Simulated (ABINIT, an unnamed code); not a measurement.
# RbCl (Pm-3m): G0W0 with ABINIT, start to end, part 2 of 3

How does a plane-wave GW calculation on RbCl (Pm-3m) run from the first input to the gap?

ABINIT 10.8.3.22 (patched build); LDA and many-body steps on it, plane waves. Known limits of the many-body steps: not at the basis limit; no spin-orbit coupling; coarse k mesh.

So far. Step 2 (Ground state): The gap is indirect, with the least direct gap 0.10 eV higher.

**3. Bands along the symmetry lines**

Level of this step: DFT, LDA, plane waves, norm-conserving pseudopotentials (ABINIT).

The cheap functional maps the bands first; the places of the edges decide which points the dearer methods must see.

run.abi reads:

```
acell 3*1.0 Angstrom
rprim 
  3.935970510000 0.000000000000 0.000000000000
  0.000000000000 3.935970510000 0.000000000000
  0.000000000000 0.000000000000 3.935970510000
ntypat 2
znucl 37 17
natom 2
typat 1 2
xred 
  0.000000000000 0.000000000000 0.000000000000
  0.500000000000 0.500000000000 0.500000000000
pp_dirpath "pseudos"
pseudos "Rb.upf, Cl.upf"
ecut 24
iscf -2
irdden 1
kptopt 0
nkpt 50
kpt 
  0.00000000 0.00000000 0.00000000
  0.00000000 0.06250000 0.00000000
  0.00000000 0.12500000 0.00000000
  0.00000000 0.18750000 0.00000000
  0.00000000 0.25000000 0.00000000
  0.00000000 0.31250000 0.00000000
  0.00000000 0.37500000 0.00000000
  0.00000000 0.43750000 0.00000000
  0.00000000 0.50000000 0.00000000
  0.06250000 0.50000000 0.00000000
  0.12500000 0.50000000 0.00000000
  0.18750000 0.50000000 0.00000000
  0.25000000 0.50000000 0.00000000
  0.31250000 0.50000000 0.00000000
  0.37500000 0.50000000 0.00000000
  0.43750000 0.50000000 0.00000000
  0.50000000 0.50000000 0.00000000
  0.43750000 0.43750000 0.00000000
  0.37500000 0.37500000 0.00000000
  0.31250000 0.31250000 0.00000000
  0.25000000 0.25000000 0.00000000
  0.18750000 0.18750000 0.00000000
  0.12500000 0.12500000 0.00000000
  0.06250000 0.06250000 0.00000000
  0.00000000 0.00000000 0.00000000
  0.06250000 0.06250000 0.06250000
  0.12500000 0.12500000 0.12500000
  0.18750000 0.18750000 0.18750000
  0.25000000 0.25000000 0.25000000
  0.31250000 0.31250000 0.31250000
  0.37500000 0.37500000 0.37500000
  0.43750000 0.43750000 0.43750000
  0.50000000 0.50000000 0.50000000
  0.43750000 0.50000000 0.43750000
  0.37500000 0.50000000 0.37500000
  0.31250000 0.50000000 0.31250000
  0.25000000 0.50000000 0.25000000
  0.18750000 0.50000000 0.18750000
  0.12500000 0.50000000 0.12500000
  0.06250000 0.50000000 0.06250000
  0.00000000 0.50000000 0.00000000
  0.50000000 0.50000000 0.50000000
  0.50000000 0.50000000 0.43750000
  0.50000000 0.50000000 0.37500000
  0.50000000 0.50000000 0.31250000
  0.50000000 0.50000000 0.25000000
  0.50000000 0.50000000 0.18750000
  0.50000000 0.50000000 0.12500000
  0.50000000 0.50000000 0.06250000
  0.50000000 0.50000000 0.00000000
istwfk *1
nband 15
nbdbuf 2
tolwfr 1e-08
nstep 40
prtwf 0
prtvol 0
indata_prefix "in"
outdata_prefix "out"
tmpdata_prefix "tmp"
```

Started as:

```sh
> abinit run.abi > log
```

Numbers of over 12 decimals in the logs are rounded to 6 here.

The program printed:

```text
.Version 10.8.3.22 of ABINIT. v10.8.2 released Aug 2026.

 Symmetries : space group Pm -3 m (#221); Bravais cP (primitive cubic)
[... echo of the input left out ...]
== DATASET  1 ==================================================================
-   mpi_nproc: 1, omp_nthreads: -1 (-1 if OMP is not activated)

--- !DatasetInfo
iteration_state: {dtset: 1, }
dimensions: {natom: 2, nkpt: 50, mband: 15, nsppol: 1, nspinor: 1, nspden: 1, mpw: 2360, }
cutoff_energies: {ecut:  24.0, pawecutdg:  -1.0, }
electrons: {nelect:   1.60000000E+01, charge:   0.00000000E+00, occopt:   1.00000000E+00, tsmear:   1.00000000E-02, }

 Real(R)+Recip(G) space primitive vectors, cartesian coordinates (Bohr,Bohr^-1):
 R(1)=  7.4379063  0.0000000  0.0000000  G(1)=  0.1344464  0.0000000  0.0000000
 R(2)=  0.0000000  7.4379063  0.0000000  G(2)=  0.0000000  0.1344464  0.0000000
 R(3)=  0.0000000  0.0000000  7.4379063  G(3)=  0.0000000  0.0000000  0.1344464
 Unit cell volume ucvol=  4.1148320E+02 bohr^3
 Angles (23,13,12)=  9.00000000E+01  9.00000000E+01  9.00000000E+01 degrees

 getcut: wavevector=  0.0000  0.0000  0.0000  ngfft=  36  36  36
         ecut(hartree)=     24.000   => boxcut(ratio)=   2.19473

--- Pseudopotential description ------------------------------------------------
- Rb Generated using ONCVPSP code by D. R. Hamann
- 37.00000   9.00000  180309                  znucl, zion, pspdat
12 -1012 2 -1 2226                            pspcod,pspxc,lmax,lloc,mmax
     nproj     2     2     2
  pspatm : epsatm=   34.43095479
         --- l  ekb(1:nproj) -->
             0    9.016699   -0.508289
             1    3.217695   -0.387021
             2    1.152608   -1.054299
 pspatm: atomic psp has been read  and splines computed

- Cl Generated using ONCVPSP code by D. R. Hamann
- 17.00000   7.00000  180309                  znucl, zion, pspdat
12 -1012 2 -1 1016                            pspcod,pspxc,lmax,lloc,mmax
     nproj     2     2     2
  pspatm : epsatm=    8.88507506
         --- l  ekb(1:nproj) -->
[...]
pspatm: atomic psp has been read  and splines computed

--------------------------------------------------------------------------------

================================================================================
 prteigrs : about to open file out_EIG
 Non-SCF case, kpt    1 (  0.00000  0.00000  0.00000), residuals and eigenvalues=
  3.44E-09  5.44E-09  3.95E-09  4.96E-09  6.76E-09  2.91E-09  8.15E-09  8.79E-09
  3.43E-09  5.16E-09  9.38E-09  7.12E-09  3.26E-09  8.21E-08  1.48E-07
 -9.1673E-01 -4.6998E-01 -3.2537E-01 -3.2537E-01 -3.2537E-01 -2.0484E-02
 -2.0484E-02 -2.0484E-02  1.4930E-01  2.0090E-01  2.0090E-01  3.8104E-01
[...]
Non-SCF case, kpt    2 (  0.00000  0.06250  0.00000), residuals and eigenvalues=
  9.84E-09  3.99E-09  4.21E-09  5.34E-09  8.85E-09  4.30E-09  2.94E-09  6.48E-09
[...]
7.55E-09  5.11E-09  5.16E-09  5.74E-09  9.93E-09  3.98E-09  2.48E-09  4.26E-09
  7.19E-09  5.72E-09  8.39E-09  5.79E-09  3.99E-09  9.96E-09  4.59E-06
[...]
Non-SCF case, kpt   49 (  0.50000  0.50000  0.06250), residuals and eigenvalues=
[...]
Non-SCF case, kpt   50 (  0.50000  0.50000  0.00000), residuals and eigenvalues=
[...]
-9.1412E-01 -4.6255E-01 -3.4285E-01 -3.4285E-01 -3.2074E-01 -4.8681E-02
 -4.8681E-02 -1.6934E-02  1.9759E-01  2.2701E-01  3.0052E-01  3.0052E-01
[...]
--- !ResultsGS
iteration_state: {dtset: 1, }
comment   : Summary of ground state results
lattice_vectors:
- [  7.4379063,   0.0000000,   0.0000000, ]
- [  0.0000000,   7.4379063,   0.0000000, ]
- [  0.0000000,   0.0000000,   7.4379063, ]
lattice_lengths: [   7.43791,    7.43791,    7.43791, ]
lattice_angles: [ 90.000,  90.000,  90.000, ] # degrees, (23, 13, 12)
lattice_volume:   4.1148320E+02
convergence: {deltae:  0.000E+00, res2:  0.000E+00, residm:  9.989E-09, diffor:  0.000E+00, }
etotal    :  -4.36502463E+01
entropy   :   0.00000000E+00
fermie    :  -1.69342842E-02
cartesian_stress_tensor: null
pressure_GPa: null
xred      :
- [  0.0000E+00,   0.0000E+00,   0.0000E+00, Rb]
- [  5.0000E-01,   5.0000E-01,   5.0000E-01, Cl]
cartesian_forces: null
force_length_stats: {min: null, max: null, mean: null, }

 Integrated electronic density in atomic spheres:
 ------------------------------------------------
 Atom  Sphere_radius  Integrated_density
[...]
================================================================================

 ----iterations are completed or convergence reached----

 Mean square residual over all n,k,spin=   59.655E-10; max=  99.891E-10
 reduced coordinates (array xred) for    2 atoms
       0.000000000000      0.000000000000      0.000000000000
       0.500000000000      0.500000000000      0.500000000000

 cartesian coordinates (angstrom) at end:
    1      0.000000     0.000000     0.000000
    2      1.967985     1.967985     1.967985
 length scales=  1.889726125908  1.889726125908  1.889726125908 bohr
              =  1.000000000000  1.000000000000  1.000000000000 angstroms
 prteigrs : about to open file out_EIG
 Eigenvalues (hartree) for nkpt=  50  k points:
 kpt#   1, nband= 15, wtk=  1.00000, kpt=  0.0000  0.0000  0.0000 (reduced coord)
[...]
kpt#   2, nband= 15, wtk=  1.00000, kpt=  0.0000  0.0625  0.0000 (reduced coord)
[...]
kpt#   3, nband= 15, wtk=  1.00000, kpt=  0.0000  0.1250  0.0000 (reduced coord)
[...]
kpt#  49, nband= 15, wtk=  1.00000, kpt=  0.5000  0.5000  0.0625 (reduced coord)
  -0.91407   -0.46239   -0.34267   -0.34267   -0.32144   -0.04926   -0.04926   -0.01919
   0.20100    0.23108    0.30048    0.30048    0.40083    0.40083    0.45974
 kpt#  50, nband= 15, wtk=  1.00000, kpt=  0.5000  0.5000  0.0000 (reduced coord)
  -0.91412   -0.46255   -0.34285   -0.34285   -0.32074   -0.04868   -0.04868   -0.01693
   0.19759    0.22701    0.30052    0.30052    0.40279    0.40279    0.45721

== END DATASET(S) ==============================================================
================================================================================

 -outvars: echo values of variables after computation  --------
            nband          15
             nkpt          50
          spgroup         221
 [... the other variables as echoed above ...]

 Calculation completed.
```

This step gave:

* gap: 4.523 eV
* k of the valence top: 0.5, 0.5, 0
* k of the conduction bottom: 0, 0, 0
* least direct gap: 4.620 eV

The gap is 4.523 eV, as in the run before at this level.

The electronic bands at the labelled points (eV, zero at the top of the highest filled band; v1 is the highest filled band, c1 the lowest empty one):

```csv
point,v4,v3,v2,v1,c1,c2,c3,c4
Γ,-8.39,-0.10,-0.10,-0.10,4.52,5.93,5.93,10.83
halfway,-8.36,-0.96,-0.15,-0.15,5.87,6.42,7.15,10.53
X,-8.32,-1.61,-0.21,-0.21,7.29,7.81,7.97,9.49
halfway,-8.29,-1.24,-0.57,-0.11,6.63,7.29,8.85,9.41
M,-8.27,-0.86,-0.86,0.00,5.84,6.64,8.64,8.64
halfway,-8.32,-0.95,-0.55,-0.13,6.37,6.96,8.04,9.51
Γ,-8.39,-0.10,-0.10,-0.10,4.52,5.93,5.93,10.83
halfway,-8.50,-0.73,-0.67,-0.67,7.37,8.08,8.08,8.65
R,-8.73,-1.27,-1.27,-1.27,9.31,9.31,9.31,9.53
halfway,-8.53,-1.14,-0.79,-0.48,7.45,7.85,8.09,9.24
X,-8.32,-1.61,-0.21,-0.21,7.29,7.81,7.97,9.49
jump to R,-8.73,-1.27,-1.27,-1.27,9.31,9.31,9.31,9.53
halfway,-8.51,-1.07,-1.07,-0.71,7.20,8.06,8.71,8.71
M,-8.27,-0.86,-0.86,0.00,5.84,6.64,8.64,8.64
```

The electronic bands as a text plot (rows in eV, shown from -8.0 to 9.3 only):

```
    8.9 |           ++++++++            ++ +++  ++  ++++  +++++++
    8.2 |     ++++++        ++          +++++    ++++ ++++ +++
    7.5 |   ++ ++++++      +  +       ++++        ++++++++   ++
    6.7 |  ++++    +++++++++++++     +++                      +++
    6.0 |++++        ++++++ +++++++++                          ++
    5.3 |  +                   +     +
    4.6 |++                     +++++
    3.9 |
    3.1 |
    2.4 |
    1.7 |
    1.0 |
    0.3 |            ******                                     *
   -0.5 |*************    *****************       ********   ***
   -1.2 |   ***   ************            **************  *******
   -1.9 |      ***                                      **
   -2.6 |
   -3.3 |
   -4.0 |
   -4.8 |
   -5.5 |
   -6.2 |
   -6.9 |
   -7.6 |
         Γ      X      M          Γ            R        X|R     M
```

**4. Empty states on the mesh, 2×2×2 mesh, 117 bands**

The sums over transitions need many empty states on a uniform mesh; this step solves for them.

run.abi reads:

```
acell 3*1.0 Angstrom
rprim 
  3.935970510000 0.000000000000 0.000000000000
  0.000000000000 3.935970510000 0.000000000000
  0.000000000000 0.000000000000 3.935970510000
ntypat 2
znucl 37 17
natom 2
typat 1 2
xred 
  0.000000000000 0.000000000000 0.000000000000
  0.500000000000 0.500000000000 0.500000000000
pp_dirpath "pseudos"
pseudos "Rb.upf, Cl.upf"
ecut 24
ngkpt 2 2 2
nshiftk 1
shiftk 0 0 0
kptopt 1
chksymbreak 0
iscf -2
irdden 1
istwfk *1
nband 117
nbdbuf 10
tolwfr 1e-09
nstep 60
prtvol 0
indata_prefix "in"
outdata_prefix "out"
tmpdata_prefix "tmp"
```

Started as:

```sh
> abinit run.abi > log
```

The program printed:

```text
.Version 10.8.3.22 of ABINIT. v10.8.2 released Aug 2026.

 Symmetries : space group Pm -3 m (#221); Bravais cP (primitive cubic)
[... echo of the input left out ...]
== DATASET  1 ==================================================================
-   mpi_nproc: 1, omp_nthreads: -1 (-1 if OMP is not activated)

--- !DatasetInfo
iteration_state: {dtset: 1, }
dimensions: {natom: 2, nkpt: 4, mband: 117, nsppol: 1, nspinor: 1, nspden: 1, mpw: 2360, }
cutoff_energies: {ecut:  24.0, pawecutdg:  -1.0, }
electrons: {nelect:   1.60000000E+01, charge:   0.00000000E+00, occopt:   1.00000000E+00, tsmear:   1.00000000E-02, }

 Real(R)+Recip(G) space primitive vectors, cartesian coordinates (Bohr,Bohr^-1):
 R(1)=  7.4379063  0.0000000  0.0000000  G(1)=  0.1344464  0.0000000  0.0000000
 R(2)=  0.0000000  7.4379063  0.0000000  G(2)=  0.0000000  0.1344464  0.0000000
 R(3)=  0.0000000  0.0000000  7.4379063  G(3)=  0.0000000  0.0000000  0.1344464
 Unit cell volume ucvol=  4.1148320E+02 bohr^3
 Angles (23,13,12)=  9.00000000E+01  9.00000000E+01  9.00000000E+01 degrees

 getcut: wavevector=  0.0000  0.0000  0.0000  ngfft=  36  36  36
         ecut(hartree)=     24.000   => boxcut(ratio)=   2.19473

--- Pseudopotential description ------------------------------------------------
- Rb Generated using ONCVPSP code by D. R. Hamann
- 37.00000   9.00000  180309                  znucl, zion, pspdat
12 -1012 2 -1 2226                            pspcod,pspxc,lmax,lloc,mmax
     nproj     2     2     2
  pspatm : epsatm=   34.43095479
         --- l  ekb(1:nproj) -->
             0    9.016699   -0.508289
             1    3.217695   -0.387021
             2    1.152608   -1.054299
 pspatm: atomic psp has been read  and splines computed

- Cl Generated using ONCVPSP code by D. R. Hamann
- 17.00000   7.00000  180309                  znucl, zion, pspdat
12 -1012 2 -1 1016                            pspcod,pspxc,lmax,lloc,mmax
     nproj     2     2     2
  pspatm : epsatm=    8.88507506
         --- l  ekb(1:nproj) -->
[...]
pspatm: atomic psp has been read  and splines computed

--------------------------------------------------------------------------------

================================================================================
 prteigrs : about to open file out_EIG
 Non-SCF case, kpt    1 (  0.00000  0.00000  0.00000), residuals and eigenvalues=
  9.54E-10  9.32E-10  6.71E-11  1.50E-10  1.84E-10  7.96E-11  1.43E-10  5.06E-10
  4.10E-10  4.01E-11  4.14E-10  1.35E-10  1.45E-10  3.63E-10  1.33E-10  3.38E-10
  6.62E-11  1.88E-10  6.10E-10  2.56E-10  3.54E-10  8.60E-10  1.42E-10  1.79E-10
[...]
1.24E-05  1.31E-04  3.30E-05  3.36E-05  1.97E-05
 -9.1673E-01 -4.6998E-01 -3.2537E-01 -3.2537E-01 -3.2537E-01 -2.0484E-02
 -2.0484E-02 -2.0484E-02  1.4930E-01  2.0090E-01  2.0090E-01  3.8104E-01
  3.8104E-01  3.8104E-01  4.8565E-01  4.8565E-01  5.6385E-01  5.6385E-01
[...]
2.7675E+00  2.7675E+00  2.8144E+00  2.8144E+00  2.8144E+00  2.8659E+00
  2.9173E+00  2.9173E+00  2.9173E+00  2.9784E+00  2.9785E+00  2.9796E+00
[...]
prteigrs : prtvol=0 or 1, do not print more k-points.

--- !ResultsGS
iteration_state: {dtset: 1, }
comment   : Summary of ground state results
lattice_vectors:
- [  7.4379063,   0.0000000,   0.0000000, ]
- [  0.0000000,   7.4379063,   0.0000000, ]
- [  0.0000000,   0.0000000,   7.4379063, ]
lattice_lengths: [   7.43791,    7.43791,    7.43791, ]
lattice_angles: [ 90.000,  90.000,  90.000, ] # degrees, (23, 13, 12)
lattice_volume:   4.1148320E+02
convergence: {deltae:  0.000E+00, res2:  0.000E+00, residm:  9.920E-10, diffor:  0.000E+00, }
etotal    :  -4.36502463E+01
entropy   :   0.00000000E+00
fermie    :  -1.69342842E-02
cartesian_stress_tensor: null
pressure_GPa: null
xred      :
- [  0.0000E+00,   0.0000E+00,   0.0000E+00, Rb]
- [  5.0000E-01,   5.0000E-01,   5.0000E-01, Cl]
cartesian_forces: null
force_length_stats: {min: null, max: null, mean: null, }

 Integrated electronic density in atomic spheres:
 ------------------------------------------------
 Atom  Sphere_radius  Integrated_density
[...]
================================================================================

 ----iterations are completed or convergence reached----

 Mean square residual over all n,k,spin=   36.875E-11; max=  99.195E-11
 reduced coordinates (array xred) for    2 atoms
       0.000000000000      0.000000000000      0.000000000000
       0.500000000000      0.500000000000      0.500000000000

 cartesian coordinates (angstrom) at end:
    1      0.000000     0.000000     0.000000
    2      1.967985     1.967985     1.967985
 length scales=  1.889726125908  1.889726125908  1.889726125908 bohr
              =  1.000000000000  1.000000000000  1.000000000000 angstroms
 prteigrs : about to open file out_EIG
 Eigenvalues (hartree) for nkpt=   4  k points:
 kpt#   1, nband=117, wtk=  0.12500, kpt=  0.0000  0.0000  0.0000 (reduced coord)
[...]
2.58482    2.58813    2.58813    2.58813    2.60699    2.73625    2.76752    2.76752
   2.81439    2.81439    2.81439    2.86592    2.91729    2.91729    2.91729    2.97839
   2.97848    2.97964    2.99524    2.99768    2.99924
 prteigrs : prtvol=0 or 1, do not print more k-points.

== END DATASET(S) ==============================================================
================================================================================

 -outvars: echo values of variables after computation  --------
            nband         117
             nkpt           4
          spgroup         221
 [... the other variables as echoed above ...]

 Calculation completed.
```

Numbers from this step:

```
gap                                                           : 4.523 eV
k of the valence top                                          : 0.5, 0.5, 0
k of the conduction bottom                                    : 0, 0, 0
least direct gap                                              : 4.620 eV
k points computed                                             : 4
lowest point of the top converged band, above the valence top : 73.7614 eV
```

On this mesh the gap is 4.523 eV.

**5. Screening, 2×2×2 mesh, 107 bands, screening to 176.9 eV**

The RPA dielectric matrix is built and inverted for each q.

This step: RPA screening on LDA, plane waves, norm-conserving pseudopotentials.

Changes to run.abi since step 4:

```diff
@@ -20,10 +20,11 @@
 chksymbreak 0
-iscf -2
-irdden 1
 istwfk *1
-nband 117
-nbdbuf 10
-tolwfr 1e-09
-nstep 60
-prtvol 0
+occopt 1
+irdwfk 1
+optdriver 3
+nband 107
+ecuteps 6.5
+inclvkb 2
+awtr 1
+symchi 1
 indata_prefix "in"
```

Started as:

```sh
> abinit run.abi > log
```

The program printed:

```text
.Version 10.8.3.22 of ABINIT. v10.8.2 released Aug 2026.

 Symmetries : space group Pm -3 m (#221); Bravais cP (primitive cubic)
[... echo of the input left out ...]
== DATASET  1 ==================================================================
-   mpi_nproc: 1, omp_nthreads: -1 (-1 if OMP is not activated)

--- !DatasetInfo
iteration_state: {dtset: 1, }
dimensions: {natom: 2, nkpt: 4, mband: 107, nsppol: 1, nspinor: 1, nspden: 1, mpw: 2360, }
cutoff_energies: {ecut:  24.0, pawecutdg:  -1.0, }
electrons: {nelect:   1.60000000E+01, charge:   0.00000000E+00, occopt:   1.00000000E+00, tsmear:   1.00000000E-02, }

 SCREENING: Calculation of the susceptibility and dielectric matrices

 Based on a program developped by R.W. Godby, V. Olevano, G. Onida, and L. Reining.
 Incorporated in ABINIT by V. Olevano, G.-M. Rignanese, and M. Torrent.
.Using double precision arithmetic ; gwpc =  8

[... cell and pseudopotentials left out ...]
--------------------------------------------------------------------------------

 ==== K-mesh for the wavefunctions ====
 Number of points in the irreducible wedge :     4
[... list of points left out ...]
 Together with 48 symmetry operations and time-reversal symmetry
 yields     8 points in the full Brillouin Zone.

 ==== Q-mesh for the screening function ====
 Number of points in the irreducible wedge :     4
[... list of points left out ...]
 Together with 48 symmetry operations and time-reversal symmetry
 yields     8 points in the full Brillouin Zone.

 setmesh: FFT mesh size selected  =    25x   25x   25
          total number of points  =        15625

 vcoul_init : cutoff-mode = AUXILIARY_FUNCTION
 q-points for optical limit:   1
     1)      0.000010    0.000020    0.000030

- screening: taking advantage of time-reversal symmetry
- Maximum band index for partially occupied states nbvw = 8
- Remaining bands to be divided among processors   nbcw = 99
- Number of bands treated by each node ~99

 Number of electrons calculated from density =   16.0000; Expected =   16.0000
 average of density, n =  0.038884
 r_s =    1.8311
 omega_plasma =   19.0213 [eV]

 calculating chi0 at frequencies [eV] :
  1    0.000000E+00    0.000000E+00
  2    0.000000E+00    1.902127E+01

--------------------------------------------------------------------------------
  q-point number  1        q = ( 0.000000, 0.000000, 0.000000) [r.l.u.]
--------------------------------------------------------------------------------
[... chi0 elements left out ...]
 For q-point:  0.000010 0.000020 0.000030
  dielectric constant =   3.0910
  dielectric constant without local fields =   3.5841

  Average fulfillment of the sum rule on Im[epsilon] for q-point    1 :     78.50  [%]
[... wings left out ...]
  q-point number  2        q = ( 0.500000, 0.000000, 0.000000) [r.l.u.]
--------------------------------------------------------------------------------
[... chi0 elements left out ...]
  Average fulfillment of the sum rule on Im[epsilon] for q-point    2 :     83.74  [%]

 [... 2 further q-points ...]
```

Numbers from this step:

```yaml
eps_infinity_with_local_fields_on_this_mesh_along_the_program_s_q_direction: 3.091
the_same_without_local_fields: 3.584
plasma_frequency: 19.02 eV
plane_waves_in_the_screening_matrix: 341
```

Local fields lower ε∞ by 14 %. On a Γ-centred mesh this coarse the value itself is usually too large, while a short band sum pulls it down.

(Part 2 of 3 ends here.)

[Paths, hosts, dates, memory and timing lines, banners, echoed tables and standing remarks are left out of the program output.]

[Logs are printed without paths, hosts, clocks, repeated set-up lines and the standing remarks that a program may print on its own settings, such as how far it seeks lower states.]

[Runs of the session that timed out or met a known fault of the program may be left out.]

[Hosts, paths, dates, database ids (printed as entryN), source tags and the programs' standing remarks are cut or masked in the printed files.]

[G0W0 gaps are taken among the corrected bands and points alone; a level outside them can change the order at an edge.]

[Where the unnamed code stands beside ABINIT at settings called matched, ABINIT's density can come from a denser mesh and the files from another edition; pairs whose starting gaps differed by over 0.03 eV were left out, so agreement reads better than it is.]
